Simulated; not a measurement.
# MnO2: checking a spin model with pencil and paper

Task: from a short table of exchange couplings for MnO2, derive the molecular field and what follows from it.

Method: PBEsol with U = 4 eV on Mn d; plane-wave spin-polarised DFT, collinear, PAW, exchange couplings from one run's states; PAW set soft_1.

In doubt: couplings from runs with rigid moments are approximate, which bears on exchange couplings and what follows from them.

### 1. Set-up

Symmetry: R-3m, No. 166, trigonal system. Conventional cell: a = 2.857 Å, b = 2.857 Å, c = 13.752 Å, α = 90.00°, β = 90.00°, γ = 120.00°. Mn has 6 O at 1.90 Å nearest. Nearest to O lie 3 Mn at 1.90 Å. Farther neighbours and most contacts between anions are not listed.

### 2. Given

input.yaml

```yaml
crystal:
  lattice:
    - [1.4284348394, 0.824707239, 4.5839315268]
    - [-1.4284348394, 0.824707239, 4.5839315268]
    - [0.0, -1.6494144781, 4.5839315268]
  atoms:
    - { symbol: Mn, position: [0.0, 0.0, 0.0], spin: 2.8 }
    - { symbol: O, position: [0.26436449, 0.26436449, 0.26436449] }
    - { symbol: O, position: [0.73563551, 0.73563551, 0.73563551] }
magnetization:
  spin_polarized: true
kpoints:
  mp_grid: { grid: [12, 12, 12] }
  band_path:
    path:
      - [0.0, 0.0, 0.0]
      - [0.5, 0.5, 0.5]
      - [0.8117542938, 0.1882457062, 0.5]
      - [0.5, -0.1882457062, 0.1882457062]
      - [0.5, 0.0, 0.0]
      - [0.0, 0.0, 0.0]
      - [0.3441228531, -0.3441228531, 0.0]
    npoints: 11
hamiltonian:
  xc: pbesol
  hubbard:
    sites: [{ species: Mn, l: d, u_eff: 4.0, starting_ns: occupation_matrices }]
    projectors: ortho-atomic
  pseudopotentials: { kind: paw, paw: { folder: soft_1 }, xc_functional: pbe }
scf:
  occupations: { method: fermi_dirac, width: 0.05 }
  lower_state_search: "off"
output:
  write_bands: true
  eigenstates:
    nscf_kmesh: { grid: [12, 12, 12] }
    top_band: c28
    exchange_couplings: { magnetic: [{ species: Mn }] }
checkpoint:
  read: ground.run
```

Run with:

```sh
dft run input.yaml --threads 4 --pin off --max-ram 8192MiB --backend cpu --events-out ev --progress --plain --runs-dir out
```

Numbers of over 12 decimals in the logs are rounded to 6 here.

The program printed:

```text
[...]
k-point 0 ↑: bands = [... 10 lower, 3.5169, 6.5086, 6.6308, 6.6308, 6.9344, 10.5280, 10.5280, 14.9079, ... 1 higher]
  k-point 1 ↑: bands = [... 10 lower, 3.4430, 6.1863, 6.6629, 6.7045, 7.0376, 10.2836, 10.4716, 15.2439, ... 1 higher]
  k-point 2 ↑: bands = [... 10 lower, 3.2090, 5.7193, 6.6492, 6.6730, 7.1997, 9.7232, 10.3494, 16.1235, ... 1 higher]
  k-point 188 ↓: bands = [... 10 lower, 6.4121, 6.4121, 10.0875, 10.0875, 11.4995, 12.5677, 12.5677, 17.3428, ... 1 higher]
Occupation matrices written to <dir>
[key lines of the parts left out:]
SCF converged after 13 iterations
Magnetization: 3.0000 μB (15.0000 up, 12.0000 down)
Free energy (F): -4987.727646 eV
Fermi energy:    8.199082 eV
```

Run time: 3.6 min. Hardware: 4 threads of Intel Xeon Platinum 8259CL at 2.50GHz (Skylake/Cascade Lake), shared host; peak memory 1.4 GiB.

This run about the ferromagnetic state, at constrained moments, gave the couplings below. The convention is E = −Σ J_ij e_i·e_j over ordered pairs of unit vectors, so every pair counts twice and J > 0 favours parallel moments. The Mn atoms that carry the moments see the same couplings, so one of them stands for all; s is +1 for neighbours whose moment is parallel in this state and −1 for opposed ones.

```
distance (Å)  neighbours z   s  J (meV)
        2.86             6  +1     7.19
        4.87             6  +1   0.0105
        4.95             6  +1    0.116
        5.65             6  +1  -0.0569
        5.71             6  +1   -0.658
```

Shells beyond 5.71 Å are left out: from this cut on the running sum stays, over the next shells, within 2.5 % of the sum out to 11.7 Å, so closeness to the program's value is partly built in; the exercise shows the formula.

### 3. The molecular field

In mean field each spin sees h = 2 J₀ m along its own direction, with J₀ = Σ z s J (the 2 comes from counting each pair twice). For classical unit spins m = coth x − 1/x with x = h/k_BT, which is x/3 for small x, so order sets in at k_BT = 2 J₀/3.

| distance (Å) | z × s × J | term (meV) | running J₀ (meV) | 2 J₀/3k_B (K) |
| --- | --- | --- | --- | --- |
| 2.86 | 6 × (+1) × (7.19) | 43.1 | 43.1 | 334 |
| 4.87 | 6 × (+1) × (0.0105) | 0.063 | 43.2 | 334 |
| 4.95 | 6 × (+1) × (0.116) | 0.696 | 43.9 | 340 |
| 5.65 | 6 × (+1) × (-0.0569) | -0.341 | 43.6 | 337 |
| 5.71 | 6 × (+1) × (-0.658) | -3.95 | 39.6 | 306 |

With k_B = 0.08617 meV/K: T = 2 × 39.61 / (3 × 0.08617) = 306 K. The program, summing all shells, gives 310 K.

### 4. Spin waves

A small precession e_i ∝ exp(iq·R_i) about the ferromagnet obeys ħω(q) = (2g/μ)[J(0) − J(q)], without damping, with g = 2, μ = 2.998 the moment in Bohr magnetons that a rotation carries, and J(q) = Σ J cos(q·R). At the point S0, q = (0.344, -0.344, 0.000) in fractions of the reciprocal vectors:

| distance (Å) | z | Σ cos(q·R) | (z − Σ cos) × J (meV) |
| --- | --- | --- | --- |
| 2.86 | 6 | -2.99 | 64.6 |
| 4.87 | 6 | -0.23 | 0.0654 |
| 4.95 | 6 | 5.92 | 0.00952 |
| 5.65 | 6 | 0.49 | -0.314 |
| 5.71 | 6 | -2.94 | -5.88 |

The sum is 58.5 meV, so ħω = 4 × 58.49 / 2.998 = 78.0 meV. The program's branch has 78.9 meV there.

### 5. Energies of other orders

The energy of a collinear order is −Σ z s J a spin, with the signs s of that order. Summed by program over every pair out to 11.7 Å, against the free energies of self-consistent runs at a smearing of 0.05 eV (meV a magnetic atom, above «ferro +»; q in fractions of the reciprocal vectors of the smallest cell):

| typed order | from the couplings | self-consistent | largest moment (μB) |
| --- | --- | --- | --- |
| antiferro q=(1/2,1/2,1/2) +− | 0.197 | 0.176 | 2.76 |
| antiferro q=(0,0,1/2) +− | 58.2 | 57.7 | 2.67 |
| antiferro q=(0,1/2,1/2) +− | 59.1 | 58.6 | 2.67 |

### 6. What came out

| Property | Result |
| --- | --- |
| J₀ from the table | 39.6 meV |
| mean-field temperature by hand | 306 K |
| mean-field temperature of the program | 310 K |
| magnon at S0, by hand and by the program | 78.0 and 78.9 meV |

In words: The table gives J₀ = 39.6 meV and a mean-field temperature of 306 K, 1.1 % from the program's value. Summed by distance, the neighbours at 2.86 Å support the order most, with 43.1 meV. The negative terms, 2 of 5, work against the order and lower J₀ by 4.29 meV together. The couplings miss the energies of the other orders by up to 12 %; leaving out the last 1 Å of pairs moves the sums by under 0.01 meV. Mean field leaves out fluctuations and overshoots; the program gave no Tyablikov temperature for this state.

What this leaves open: In sibling runs with other settings (the kind of rotation, the Hubbard U and strain; 1 of 12 at rigid moments) the mean-field temperature, where this order stays the lowest by its couplings, runs from 226 to 492 K; it is not, or not firmly, in 4 (U = 2 eV on Mn d, isotropic strain -2 %, isotropic strain -4 % and U = 0). This exercise is set only for crystals whose listed pairs give the program's mean-field value within 4 %, so that agreement is no test of the method. Temperatures are for classical spins of fixed length. The cell is a computed entry of a database, at its computed volume; whether it is the phase that this substance takes at low temperature was not checked, so the results belong to this structure alone. Left out of this account: 1 Monte Carlo run that failed a check (kept pairs that miss the full mean field or do not join the spins in all directions, a cold end out of equilibrium, or a doubtful anisotropy). The program's own search for lower states was off in the run that this rests on.

[Logs and program files are shortened in this print: banners, set-up blocks, solver, clock and traceback lines can be left out without a mark of their own.]

[Logs are printed without paths, hosts, clocks, repeated set-up lines and the standing remarks that a program may print on its own settings, such as how far it seeks lower states.]

[Hosts, paths, dates, database ids (printed as entryN), source tags and the programs' standing remarks are cut or masked in the printed files.]

[Where a cell is said to come from a database of computed structures, the database is the Materials Project.]
